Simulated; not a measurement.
# V_F in BaSnF6 (R-3), charge −1, part 2 of 2

Wanted: the geometry of V_F at charge −1 in BaSnF6 (R-3), and the states that it brings. We take a cell of 64 host atoms with 1 F taken out.

Plane-wave PAW DFT, PBEsol; relaxation and single points of a defect supercell at fixed charge in a uniform background.

So far: Starting point; Relaxation, PBEsol.

## Step 3: Single point

Level of this step: plane-wave PAW DFT, PBEsol; single point of a charged defect supercell on the structure relaxed with PBEsol.

The relaxed structure is kept and the sampling changed to a 2×2×2 shifted mesh. This run also reports how far each state near the gap is spread.

The sampling is now a 2×2×2 shifted mesh.

qm1.point/input.yaml

```yaml
crystal:
  checkpoint: "../qm1.relax.run"
  host: checkpoint
total_charge: -1
basis:
  ecutwfc: 420
  xc_grid: 2
hamiltonian:
  xc: pbesol
kpoints:
  mp_grid: { grid: [2, 2, 2], shift: [0.5, 0.5, 0.5] }
scf:
  occupations: { method: fermi_dirac, width: 0.01 }
  max_iter: 100
output:
  forces: true
  eigenvalues: true
  charged_corrections:
    epsilon: [2.44, 2.44, 2.55]
    static_epsilon: [10.54, 10.54, 10.08]
    defect_position: [0.62931, 0.585109, 0.284275]
  eigenstates: { localisation: true }
  populations: true
  band_densities: [{ bands: [v1, v1] }, { bands: [c1, c1] }]
  write_density: true
  write_potential: true
  volumetric_format: npy
  elf: true
checkpoint:
  read: "../qm1.relax.run"
  write: "../qm1.point.run"
  compress: false
  write_wavefunctions: false
  write_every: 100000
```

On the command line:

```sh
$ dft run input.yaml --threads 4 --pin off --max-ram 7536MiB --backend cpu --events-out ev --progress --plain --runs-dir out
```

Numbers of over 12 decimals in the logs are rounded to 6 here.

Output:

```text
[...]
crystal.checkpoint: the structure is that of <dir>, a `relax` run, at its step 11: its result, under pbesol at a charge of -1 e; 63 atoms read, 0 with a starting moment; crystal.structure_sha256 for this input is
[...]
Crystal: 63 atoms, lattice volume = 935.830 Å³
Basis set: ecut = 420 eV, 18341 PW (Γ), exchange–correlation on 144×144×144 points (8 copies of the dense FFT grid, shifted against one another)
Bands: 324, of which v1, the nominal top of the filled ones, is band 261 counted from 1 (260 counted from 0)
Symmetry: 1 space group operations
[...]
k-points: 4 of 8 (time reversal used)
[...]
SCF iter   5: F=-132174.915795 eV  HF=-132174.915795 eV  |F-HF|=6.26e-9  |Δ(HF+E_count)|=   1.67e-8  Δρ=1.79e-6  dr2=2.27e-8  ethr=1.92e-11  ⟨swp⟩=14.8  Hψ=9621  notcnv=0
SCF 1 converged in 5 iterations: F = -132174.915795 eV  dr2 = 2.27e-8
[...]
SCF converged after 5 iterations
Free energy (F): -132174.915795 eV
[...]
Internal energy: -132174.915795 eV  (E = F + TS)
E sigma→0 (E₀):  -132174.915795 eV
Fermi energy:    7.632021 eV
[...]
--- Forces (eV/Å), atoms counted from 1 ---
  atom   1  Ba    -0.00039267     0.00075666    -0.00241122
  atom   2  Sn    -0.00099171     0.00080051     0.00276510
  [... 4 atoms left out ...]
  atom   7  F     -0.00031364     0.00078057    -0.00021510
  [... 13 atoms left out ...]
  atom  21  F     -0.00368070    -0.00110739    -0.00172861
  [... 16 atoms left out ...]
  atom  38  F      0.00108600    -0.00354655     0.00130726
  [... 1 atom left out ...]
  atom  40  F     -0.00040179     0.00102557    -0.00285424
  [... 8 atoms left out ...]
  atom  49  Ba    -0.00063139     0.00077741     0.00393688
  atom  50  Sn     0.00707620    -0.00337497     0.00516018
  atom  51  F     -0.00157142    -0.00163152    -0.00095670
  [... 3 atoms left out ...]
  atom  55  F     -0.00071031     0.00431535    -0.00241553
  atom  56  Ba     0.00006997     0.00519128     0.00039422
  [... 2 atoms left out ...]
  atom  59  F      0.00113078    -0.00063015     0.00104572
  [... 4 atoms left out ...]
  max |Σ_I F_I| component: 2.40e-5 eV/Å
[...]
F Makov-Payne    = n/a  (the rows are of the electrons' constant alone; dft place-levels tells what screens the charge)
[...]
--- Band table (eV) ---
[...]
[... further k-points left out ...]
--- Löwdin populations: 63 sites ---
  site symbol       q [e]
     0     Ba      8.1853
     1     Sn     12.0601
  [... 4 atoms left out ...]
     6      F      7.5693
  [... 13 atoms left out ...]
    20      F      7.5695
  [... 16 atoms left out ...]
    37      F      7.5751
  [... 1 atom left out ...]
    39      F      7.5633
  [... 8 atoms left out ...]
    48     Ba      8.2030
    49     Sn     13.0157
    50      F      7.6562
  [... 3 atoms left out ...]
    54      F      7.6577
    55     Ba      8.1905
  [... 2 atoms left out ...]
    58      F      7.5636
  [... 4 atoms left out ...]
  spilling = 0.005606 (of n_electrons = 522.000000)
--- Band densities, each state counted as filled ---
  window                                       electrons  max residual (eV)  cut levels
  bands: [v1, v1]                               2.000000             2.6e-9           0
  bands: [c1, c1]                               2.000000             9.8e-5           0
```

Run time: 93 s. Hardware: 4 threads of Arm Neoverse V2, shared host; peak memory 5 GiB; 6.1 min of CPU time.

Under PBEsol at a 2×2×2 shifted mesh the largest force component on this structure is 0.01 eV/Å.

States next to the filling edge at the first k-point, on the run's own zero (eigenstates.tsv). The participation number counts the atoms that a state is spread over, of 63; bands count from 0.

| spin | band | energy (eV) | occupation | participation | largest share on | share |
| --- | --- | --- | --- | --- | --- | --- |
| both | 255 | 3.670 | 2.00 | 4.5 | F52 | 0.41 |
| both | 256 | 3.710 | 2.00 | 5.7 | F51 | 0.28 |
| both | 257 | 3.852 | 2.00 | 5.6 | F54 | 0.26 |
| both | 258 | 3.894 | 2.00 | 5.6 | F55 | 0.24 |
| both | 259 | 4.044 | 2.00 | 4.8 | F51 | 0.29 |
| both | 260 | 6.419 | 2.00 | 4.2 | Sn50 | 0.44 |
| both | 261 | 8.957 | 0.00 | 40.9 | Sn2 | 0.07 |
| both | 262 | 9.253 | 0.00 | 22.2 | Sn57 | 0.13 |
| both | 263 | 9.283 | 0.00 | 22.8 | Sn34 | 0.11 |
| both | 264 | 9.441 | 0.00 | 30.3 | Sn2 | 0.09 |
| both | 265 | 9.477 | 0.00 | 24.3 | Sn10 | 0.13 |

Under PBEsol at the first k-point of a 2×2×2 shifted mesh, the highest filled state is spread over 4 of 63 atoms, and the lowest empty one, 2.54 eV above it, is spread over 41 of 63 atoms.

Valence electrons by atom (Löwdin), nearest atoms first, with the excess over far atoms of the same element, which can also hold differences between inequivalent host sites (the log counts sites from 0):

```
atom  distance from the centre (Å)  electrons  excess
Sn50                          1.63     13.016   0.953
 F38                          2.60      7.575   0.008
 F21                          2.64      7.569   0.002
  F7                          2.76      7.569   0.002
 F55                          2.78      7.658   0.090
 F51                          2.82      7.656   0.089
Ba56                          2.92      8.191   0.002
Ba49                          2.94      8.203   0.015
```

Smooth density of the highest filled band in the ab plane at fractional z = 0.284, through the centre, with atoms of Sn and F within 0.45 Å of it.

Ten even steps from '_' (-0.14 Å⁻³) to '@' (0.22 Å⁻³), each cell a mean:
```
--------------------------------------------------------
--------------------------------------------------------
------------------------------------------------==------
------------------------------------========------------
--------------------------------======++++======--------
------------------------------====++****----++====------
------------------------------====**%%++__..++++==------
----------------------------====++##@@##==++**++==------
----------------------------====++##@@@@@@%%**====------
------====------------------====++**######**++====------
----------------------------========++++++======--------
------------------------------================----------
--------------------------------==========--------------
--------------------------------------------------------
--------------------------------------------------------
--------------------------------------------------------
--------------------------------------------------------
--------------------------------------------------------
--------------------------------------------------------
--------------------------------------------------------
--------------------------------------------------------
--------------------------------------------------------
--------------------------------------------------------
--------------------------------------------------------
```
Columns run along a (9.9 Å), rows up along b (9.9 Å). Atoms in or near the plane, at fractional coordinates: Sn at (0.25, 0.25), F at (0.13, 0.09), Sn at (0.26, 0.75), F at (0.14, 0.58), Sn at (0.75, 0.26), F at (0.62, 0.10), Sn at (0.73, 0.72).

Smooth density of the lowest empty band in the ab plane at fractional z = 0.284, through the centre, with atoms of Sn and F within 0.45 Å of it.

Values in units of 1e-2 Å⁻³, 13 rows by 16 columns, each cell a mean:
```
 0.1  0.2  0.1  0.1  0.1  0.1  0.1  0.1  0.1  0.1  0.1  0.0  0.0  0.0  0.0  0.0
 0.0  0.1  0.2  0.5  0.6  0.2  0.1  0.0  0.0  0.0  0.0  0.0  0.0  0.0  0.0  0.0
 0.0  0.1  0.7  1.3  0.9  1.4  0.3  0.1  0.0  0.0  0.1  0.1  0.1  0.1  0.0  0.0
 0.0  0.2  0.8  1.2  0.3  1.0  0.1  0.0  0.0  0.1  0.2 -0.1  0.0  0.1  0.0  0.0
 0.0  0.1  1.5  0.6  1.0  0.4  0.0  0.0  0.0  0.1  0.2  0.2  0.2  0.1  0.0  0.0
 0.1  0.5  2.9  0.4  0.1  0.1  0.1  0.1  0.1  0.1  0.1  0.1  0.0  0.0  0.1  0.1
 0.2  0.3  0.2  0.1  0.1  0.1  0.2  0.2  0.1  0.1  0.0  0.0  0.0  0.0  0.1  0.1
 0.1  0.1  0.2  0.4  0.4  0.2  0.2  0.1  0.1  0.1  0.1  0.2  0.3  0.1  0.1  0.0
 0.1  0.2  0.7  1.9  2.3  1.3  0.2  0.1  0.1  0.2  0.5  1.3  1.6  1.0  0.2  0.1
 0.1  0.4  1.7  1.6 -0.2  2.1  0.4  0.1  0.1  0.3  1.3  1.0  0.0  1.4  0.2  0.1
 0.1  0.2  0.7  1.5  2.1  1.0  0.1  0.0  0.1  0.2  0.7  1.1  1.7  0.6  0.0  0.0
 0.1  0.8  6.6  0.5  0.5  0.3  0.1  0.1  0.1  1.2  5.0  0.3  0.4  0.2  0.1  0.1
 0.2  1.0  0.4  0.1  0.1  0.1  0.1  0.2  0.2  0.7  0.2  0.0  0.1  0.0  0.0  0.1
```
Columns run along a (9.9 Å), rows up along b (9.9 Å). Atoms in or near the plane, at fractional coordinates: Sn at (0.25, 0.25), F at (0.13, 0.09), Sn at (0.26, 0.75), F at (0.14, 0.58), Sn at (0.75, 0.26), F at (0.62, 0.10), Sn at (0.73, 0.72).

ELF in the ab plane at fractional z = 0.284, through the centre, with atoms of Sn and F within 0.45 Å of it. It is the smooth field of the valence electrons, not physical close to the nuclei.

Ten even steps from '0' (0.01) to '9' (0.87), each cell a mean:
```
0022200026887300110000256630
0000000027998400000000378852
0000000025786300000000378851
0000011112332000000111245420
0000011112100000012222211000
0000120001233200123200221122
1000121012367510244100121354
0024422222577510465211321453
0278874111465301687544411221
0697686200111001699876300000
1698896100000000378763000000
0378873002443100011100024420
0023210026887400000000158862
0000000027998510000000268974
0000001125786300001111147752
0000011112332000001111122210
0000121112100000001210121110
0000120001233200001200022442
0001121012355300011211124764
0145522212465202566322125662
0588873101232016988731013320
2796785100000028967851000000
2798985000000027989840000000
0378851002442003677300012100
```
Columns run along a (9.9 Å), rows up along b (9.9 Å). Atoms in or near the plane, at fractional coordinates: Sn at (0.25, 0.25), F at (0.13, 0.09), Sn at (0.26, 0.75), F at (0.14, 0.58), Sn at (0.75, 0.26), F at (0.62, 0.10), Sn at (0.73, 0.72).

## Step 4: Summary of results

| Property | Result |
| --- | --- |
| charge | −1 |
| total moment | none, the run has no spin polarisation |
| energy gained in the first finished relaxation of this state as set up | 2.70 eV, from the randomly displaced start |
| largest displacement from the ideal sites | 0.37 Å |
| atoms nearest to the centre | Sn 1.63, F 2.60, F 2.64, F 2.76, F 2.78, F 2.82 Å |
| highest filled state at the first k-point | spread over 4 of 63 atoms |
| lowest empty state at the first k-point | 2.54 eV above it, spread over 41 of 63 atoms |

**Reading.** At charge −1 the cell relaxes by 2.70 eV from its start (a figure that depends in part on that start) in its first finished relaxation; after the last one (PBEsol) atoms stand up to 0.37 Å from the ideal sites; at the first k-point the highest filled state is spread over 4 of 63 atoms and the lowest empty one lies 2.54 eV above it. The energy fell by 2.705 eV from the randomly displaced start; against the sites as typed, Sn50 ends farthest off, by 0.37 Å, once the mean shift is taken out. Limits: PBEsol makes the gap too small and tends to spread out bound carriers; spin–orbit coupling, which can matter with heavy atoms, is left out.

[Logs are printed without paths, hosts, clocks, repeated set-up lines and the standing remarks that a program may print on its own settings, such as how far it seeks lower states.]

[Hosts, paths, dates, database ids (printed as entryN), source tags and the programs' standing remarks are cut or masked in the printed files.]

[A defect's name tells the site on which it was built; relaxed atoms can leave that site.]

[For some hosts the program warned that the k-mesh of the response run may be too coarse for force constants and the static dielectric constant; such warnings are not shown here.]
